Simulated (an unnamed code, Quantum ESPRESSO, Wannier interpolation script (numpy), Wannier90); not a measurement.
**Turning the moments of MnO**

The moments of MnO are set along different axes. Does the Hall vector follow them, and does its size change?

Program: the unnamed code. Level of theory: PBE, plane waves, spinors with spin–orbit coupling; Wannier interpolation. Results are calculated unless marked as measured.

Report form: the programs' logs are mostly left out.

### 1. Starting point

Symmetry: Fm-3m, No. 225, cubic system. The conventional cell has a = 4.446 Å, b = 4.446 Å, c = 4.446 Å, α = 90.00°, β = 90.00°, γ = 90.00°. Nearest to Mn lie 6 O at 2.22 Å. O has 6 Mn at 2.22 Å nearest. Farther neighbours and most contacts between anions are not listed.

Coordinates:

```cif
data_structure
_symmetry_space_group_name_H-M 'P 1'
_symmetry_Int_Tables_number 1
_cell_length_a 3.1438
_cell_length_b 3.1438
_cell_length_c 3.1438
_cell_angle_alpha 60.000
_cell_angle_beta 60.000
_cell_angle_gamma 60.000
_cell_volume 21.97
loop_
_atom_site_label
_atom_site_type_symbol
_atom_site_fract_x
_atom_site_fract_y
_atom_site_fract_z
_atom_site_occupancy
Mn1 Mn 0.00000 0.00000 0.00000 1
O2 O 0.50000 0.50000 0.50000 1
```

The cell is taken from the Crystallography Open Database. 

### 2. SCF on spinors, the unnamed code

Without spin–orbit coupling the anomalous Hall conductivity of a collinear magnet vanishes, so the run uses two-component states. It also sets the energy scale for the windows of the Wannier step. With the coupling on, the direction of the moments lowers the symmetry and decides which components may be finite. A path through the zone is solved too, as a test for the model.

Starting order: parallel moments, majority spin along (0.00, 0.00, 1.00).

input.yaml

```yaml
crystal:
  lattice:
    - [0.0, 2.223, 2.223]
    - [2.223, 0.0, 2.223]
    - [2.223, 2.223, 0.0]
  atoms:
    - { symbol: Mn, position: [0.0, 0.0, 0.0], spin: 4.5, spin_axis: [0.0, 0.0, 1.0] }
    - { symbol: O, position: [0.5, 0.5, 0.5] }
kpoints:
  mp_grid: { grid: [8, 8, 8] }
  band_path:
    path:
      - [0.0, 0.0, 0.0]
      - [0.5, 0.0, 0.5]
      - [0.625, 0.25, 0.625]
      - [0.375, 0.375, 0.75]
      - [0.0, 0.0, 0.0]
      - [0.5, 0.5, 0.5]
    npoints: 15
scf:
  occupations: { method: fermi_dirac, width: 0.05 }
  n_extra_bands: 9
  max_iter: 120
hamiltonian:
  xc: pbe
  pseudopotentials: { kind: nc_fr }
magnetization:
  noncollinear: true
  spin_orbit: true
basis:
  ecutwfc: 1040.0
output:
  write_bands: true
  eigenvalues: true
checkpoint:
  write: ck
```

The run is started by

```
$ dft run input.yaml --threads 2 --pin off --max-ram 6144MiB --backend cpu --events-out ev --progress --plain --runs-dir out
```

Elapsed: 30 s, on 2 threads of Arm Neoverse V1, shared host; peak memory 0.49 GiB; 60 s of CPU time.

Read from the output:

- Fermi energy: 13.41 eV
- magnetization: 4.847 μB

The run ends ferromagnetic, in the typed pattern.

The cutoff lies under the one recommended for these potentials, to save time; total energies need not be converged at it.

### 3. Overlaps and projections

Hall sums need up to millions of k-points, far too many to solve directly. Wannier functions carry the Hamiltonian from a coarse mesh to any point. States in the frozen window are kept exactly on the mesh, and the wide outer window gives the s and p orbitals states to project on.

Trial orbitals: Mn 4s, Mn 3d, O 2s and O 2p (20 spinor functions). The windows are counted from the Fermi energy of the run before: outer to 13.2 eV above it, frozen to 1.2 eV.

input.yaml, the sections that differ from step 2:

```yaml
kpoints:
  mp_grid: { grid: [8, 8, 8] }
checkpoint:
  read: ck
  post_process_only: true
output:
  wannier:
    kmesh: [5, 5, 5]
    projections:
      - { species: Mn, l: s, shell: 4 }
      - { species: Mn, l: d, shell: 3 }
      - { species: O, l: s, shell: 2 }
      - { species: O, l: p, shell: 2 }
    seedname: w
    disentanglement:
      window: [-6.95, 26.65]
      frozen_window: [-6.95, 14.62]
      conv_tol: 1.0e-07
      mix: 1.0
    minimise: true
    conv_tol: 1.0e-05
    max_iter: 1500
    write_tb: true
    ahc: { kmesh: [20, 20, 20], sigma_tolerance_s_per_cm: 25.0 }
# crystal, scf, hamiltonian, magnetization, basis: as in step 2
```

It took 46 s on 2 threads; peak memory 0.57 GiB.

Read from the output:

```yaml
gauge_invariant_spread: 13.51 Å²
total_spread: 14.87 Å²
line_searches_of_the_spread: 45
subspace_iterations: 17
mean_miss_of_frozen_states_between_mesh_points: 0.002258 eV
```

The run warns that some states missed the solver's threshold; the test on the path below shows whether that reached the model.

### 4. Berry-phase sums

Now the model is summed over the zone. Several meshes show the convergence; the finer ones use the symmetry of the state to skip equivalent points.

A script picks the subspace from the projections, lowers the spread by a short descent, and takes spin and orbital operators from the orthonormalised projections. Pairs of states closer than 0.02 eV are damped in the spin and orbital sums (the key broadening serves the optics alone). Meshes are rounded to multiples of the Wannier mesh, and the results are averaged over the point group, which imposes its zeros and equalities. The tops of the windows are set anew from the energies on the Wannier mesh. Vectors are given as (σ_yz, σ_zx, σ_xy). The axis is that of the majority spin, which the programs print as a positive magnetization (up less down electrons); the magnetic moment of electrons points against their spin, so papers that count along it give the other sign.

berry.in

```
seed = w
model = projections
fermi_energy = 13.41023
temperature = 300
threads = 2
electrons = 13
moments = -0.000 -0.000 4.145  -0.000 -0.000 0.693
meshes = 30 30 30  65 65 65  100 100 100
reduce_mesh = true
outer_window = -6.95 25.38
frozen_window = -6.95 14.87
subspace_iterations = 15
spread_steps = 150
start = atomic
broadening = 0.1
plane = -0.5 -0.5 -0.0  1 0 0  0 1 0
plane_points = 61
node_window = 0.2
node_mesh = 14
tight_binding_limit = true
bands_file = bands.tsv
path = 0 0 0  0.5 0 0.5  0.625 0.25 0.625  0.375 0.375 0.75  0 0 0  0.5 0.5 0.5
check_window = 1.46
```

The run is started by

```
$ python berry.py berry.in
```

Run time: 67 s. Hardware: 2 threads; peak memory 0.23 GiB.

The model follows the run's bands within 1.46 eV of the Fermi energy to 24 meV r.m.s. and 113 meV at worst, inside the 50 and 400 meV that were set as limits.

On the meshes from coarse to fine the Hall conductivity along the spin axis at 300 K reads 15, -115 and -47 S/cm. The last step changes it by about 146 %, so the sum is not converged.

On the meshes from coarse to fine the spin Hall component z:xy at 300 K reads -7, -5 and -6 (hbar/e) S/cm. The value is small, and the last step changes it by about 1.

T = 300 K, mesh [100, 100, 100]; the frozen window ends at +1.5 eV, and values beyond are untested. The anomalous Hall conductivity, xy by shift of the Fermi energy, zero at the neutral filling:

```csv
shift of the Fermi energy (eV),"anomalous Hall conductivity, xy (S/cm)"
-1.50,-56.4
-1.40,-65.9
-1.35,-108
-1.25,-50.4
-1.20,-37.9
-1.10,-42.9
-1.00,-54.6
-0.95,-55.4
-0.85,-71.1
-0.75,-71.2
-0.70,-60.1
-0.60,-62
-0.55,-60.1
-0.45,-70.2
-0.35,-73.5
-0.30,-73.9
-0.20,-59.8
-0.10,-32
-0.05,-38.4
0.00,-46.6
0.05,-35.3
0.10,-15.4
0.20,-4.2
0.30,-4.6
0.35,-5
0.45,-6
0.55,-7.1
0.60,-7.5
0.70,-5.7
0.75,-10.7
0.85,-36.3
0.95,-54.8
1.00,-63
1.10,-49.5
1.20,-91.1
1.25,-96.1
1.35,-131
1.40,-138
1.50,-131
```

T = 300 K, mesh [100, 100, 100]; the frozen window ends at +1.5 eV, and values beyond are untested. Spin Hall conductivity, z:xy against shift of the Fermi energy, zero at the neutral filling:

```csv
shift of the Fermi energy (eV),"spin Hall conductivity, z:xy ((hbar/e) S/cm)"
-1.50,-9.9
-1.35,-13
-1.20,-16.8
-1.05,-19
-0.95,-19.5
-0.80,-18.4
-0.65,-16.7
-0.50,-14.1
-0.35,-11.6
-0.20,-10.5
-0.05,-8.6
0.00,-6.5
0.05,-4.9
0.20,-2.4
0.35,-2.9
0.50,-3.5
0.65,-4.3
0.80,-5.5
0.95,-11.3
1.05,-12.3
1.20,-4.6
1.35,-7.4
1.50,-45.9
```

### 5. SCF on spinors, the unnamed code

The moments are set along another axis, and the chain is run anew.

Starting order: parallel moments, majority spin along (0.58, 0.58, 0.58).

input.yaml, the sections that differ from step 3:

```yaml
crystal:
  lattice:
    - [0.0, 2.223, 2.223]
    - [2.223, 0.0, 2.223]
    - [2.223, 2.223, 0.0]
  atoms:
    - { symbol: Mn, position: [0.0, 0.0, 0.0], spin: 4.5, spin_axis: [0.57735027, 0.57735027, 0.57735027] }
    - { symbol: O, position: [0.5, 0.5, 0.5] }
kpoints:
  mp_grid: { grid: [8, 8, 8] }
  band_path:
    path:
      - [0.0, 0.0, 0.0]
      - [0.5, 0.0, 0.5]
      - [0.625, 0.25, 0.625]
      - [0.375, 0.375, 0.75]
      - [0.0, 0.0, 0.0]
      - [0.5, 0.5, 0.5]
    npoints: 15
output:
  write_bands: true
  eigenvalues: true
checkpoint:
  write: ck
# scf, hamiltonian, magnetization, basis: as in step 3
```

The run is started by

```
$ dft run input.yaml --threads 2 --pin off --max-ram 6144MiB --backend cpu --events-out ev --progress --plain --runs-dir out
```

It took 33 s on 2 threads; peak memory 0.51 GiB.

Read from the output:

```yaml
fermi_energy: 13.41 eV
magnetization: 4.847 μB
```

The run ends ferromagnetic, in the typed pattern.

### 6. Overlaps and projections

The Wannier step is made anew for this run.

Trial orbitals: Mn 4s, Mn 3d, O 2s and O 2p (20 spinor functions). The windows are counted from the Fermi energy of the run before: outer to 13.2 eV above it, frozen to 1.2 eV.

input.yaml, the sections that differ from step 5:

```yaml
kpoints:
  mp_grid: { grid: [8, 8, 8] }
checkpoint:
  read: ck
  post_process_only: true
output:
  wannier:
    kmesh: [5, 5, 5]
    projections:
      - { species: Mn, l: s, shell: 4 }
      - { species: Mn, l: d, shell: 3 }
      - { species: O, l: s, shell: 2 }
      - { species: O, l: p, shell: 2 }
    seedname: w
    disentanglement:
      window: [-6.95, 26.65]
      frozen_window: [-6.95, 14.62]
      conv_tol: 1.0e-07
      mix: 0.5
    minimise: true
    conv_tol: 1.0e-05
    max_iter: 1500
    write_tb: true
    ahc: { kmesh: [20, 20, 20], sigma_tolerance_s_per_cm: 50.0 }
# crystal, scf, hamiltonian, magnetization, basis: as in step 5
```

Elapsed: 47 s, on 2 threads; peak memory 0.57 GiB; 91 s of CPU time.

Read from the output:

```yaml
gauge_invariant_spread: 13.51 Å²
total_spread: 14.88 Å²
line_searches_of_the_spread: 30
subspace_iterations: 31
mean_miss_of_frozen_states_between_mesh_points: 0.002256 eV
```

The run warns that some states missed the solver's threshold; the test on the path below shows whether that reached the model.

### 7. Interpolation on dense meshes

The script again builds its own model from the overlaps and sums it.

berry.in

```
seed = w
model = projections
fermi_energy = 13.41023
temperature = 300
threads = 2
electrons = 13
moments = 2.393 2.393 2.393  0.400 0.400 0.400
meshes = 30 30 30  65 65 65  100 100 100
reduce_mesh = true
outer_window = -6.95 25.38
frozen_window = -6.95 14.87
subspace_iterations = 15
spread_steps = 150
start = atomic
broadening = 0.05
plane = -0.0 -0.5 -0.5  0 1 0  0 0 1
plane_points = 61
node_window = 0.2
node_mesh = 14
tight_binding_limit = true
bands_file = bands.tsv
path = 0 0 0  0.5 0 0.5  0.625 0.25 0.625  0.375 0.375 0.75  0 0 0  0.5 0.5 0.5
check_window = 1.45
```

The run is started by

```
$ python berry.py berry.in
```

It took 78 s on 2 threads; peak memory 0.24 GiB.

The model follows the run's bands within 1.45 eV of the Fermi energy to 23 meV r.m.s. and 113 meV at worst, inside the 50 and 400 meV that were set as limits.

On the meshes from coarse to fine the Hall conductivity along the spin axis at 300 K reads 0, -79 and -51 S/cm. The last step changes it by about 56 %, so the sum is not converged.

T = 300 K, mesh [100, 100, 100]; the frozen window ends at +1.4 eV, and values beyond are untested. The anomalous Hall conductivity, yz = zx = xy by shift of the Fermi energy, zero at the neutral filling:

shift of the Fermi energy (eV), anomalous Hall conductivity, yz = zx = xy (S/cm) and a bar from the least value:
```
    -1.50      -62.8 ######
    -1.40      -31.5 ###################
    -1.30      -20.5 #######################
    -1.20      -51.6 ###########
    -1.10      -60.0 #######
    -1.00      -68.1 ####
    -0.90      -71.8 ###
    -0.80      -75.5 #
    -0.65      -70.1 ###
    -0.55      -71.8 ###
    -0.45      -42.8 ##############
    -0.35      -69.8 ###
    -0.25      -43.3 ##############
    -0.15      -63.9 ######
    -0.05      -24.6 #####################
     0.00      -29.4 ###################
     0.05      -28.1 ####################
     0.15       -4.1 #############################
     0.25       -2.5 ##############################
     0.35       -2.9 ##############################
     0.45       -3.4 ##############################
     0.55       -4.1 #############################
     0.65       -5.0 #############################
     0.80      -12.6 ##########################
     0.90      -40.9 ###############
     1.00      -43.5 ##############
     1.10      -40.2 ###############
     1.20      -69.2 ####
     1.30      -69.8 ###
     1.40      -78.3 
     1.50      -58.5 ########
```

### 8. Side by side

```csv
run,Hall conductivity along the spin axis (S/cm),"miss along the path near the Fermi energy, r.m.s. (eV)",Hall vector (S/cm),core-minutes
"spin along (0.00, 0.00, 1.00)",-47,0.0237,"(0, 0, -47)",4.8
"spin along (0.58, 0.58, 0.58)",-51,0.0229,"(-29, -29, -29)",5.3
```

### 9. Summary of results

- Hall conductivity along the spin axis, spin along (0.00, 0.00, 1.00): -47 S/cm, in doubt
- Hall conductivity along the spin axis, spin along (0.58, 0.58, 0.58): -51 S/cm, in doubt

**Reading.** The part along the spin axis is -47 and -51 S/cm for the axes in turn; the spread, 4, is no larger than the last mesh step of the sums (68), so no anisotropy is resolved. In doubt for spin along (0.00, 0.00, 1.00): the Hall value (not converged in the mesh). In doubt for spin along (0.58, 0.58, 0.58): the Hall value (on a common mesh another Wannier model of this state gives 47.6 against -45.8 for one component). The free energies of the axes agree within 0.05 meV a cell, too close to name an easy axis. Only the intrinsic part is computed; wherever there are carriers, scattering adds side-jump and skew parts of either sign. The typed magnetic state was kept; it was not shown to be the lowest, and a real sample may order otherwise. Without a Hubbard U, semilocal functionals describe the d shells of such compounds poorly.

[Logs and program files are shortened in this print: banners, set-up blocks, solver, clock and traceback lines can be left out without a mark of their own.]

[Logs are printed without paths, hosts, clocks, repeated set-up lines and the standing remarks that a program may print on its own settings, such as how far it seeks lower states.]

[Hosts, paths, dates, database ids (printed as entryN), source tags and the programs' standing remarks are cut or masked in the printed files.]

[Where a cell is said to come from a database of computed structures, the database is the Materials Project.]

[Lattice constants of own cells that a recipe calls measured were typed without a cited source.]

[This study's Quantum ESPRESSO runs used version 7.5.]
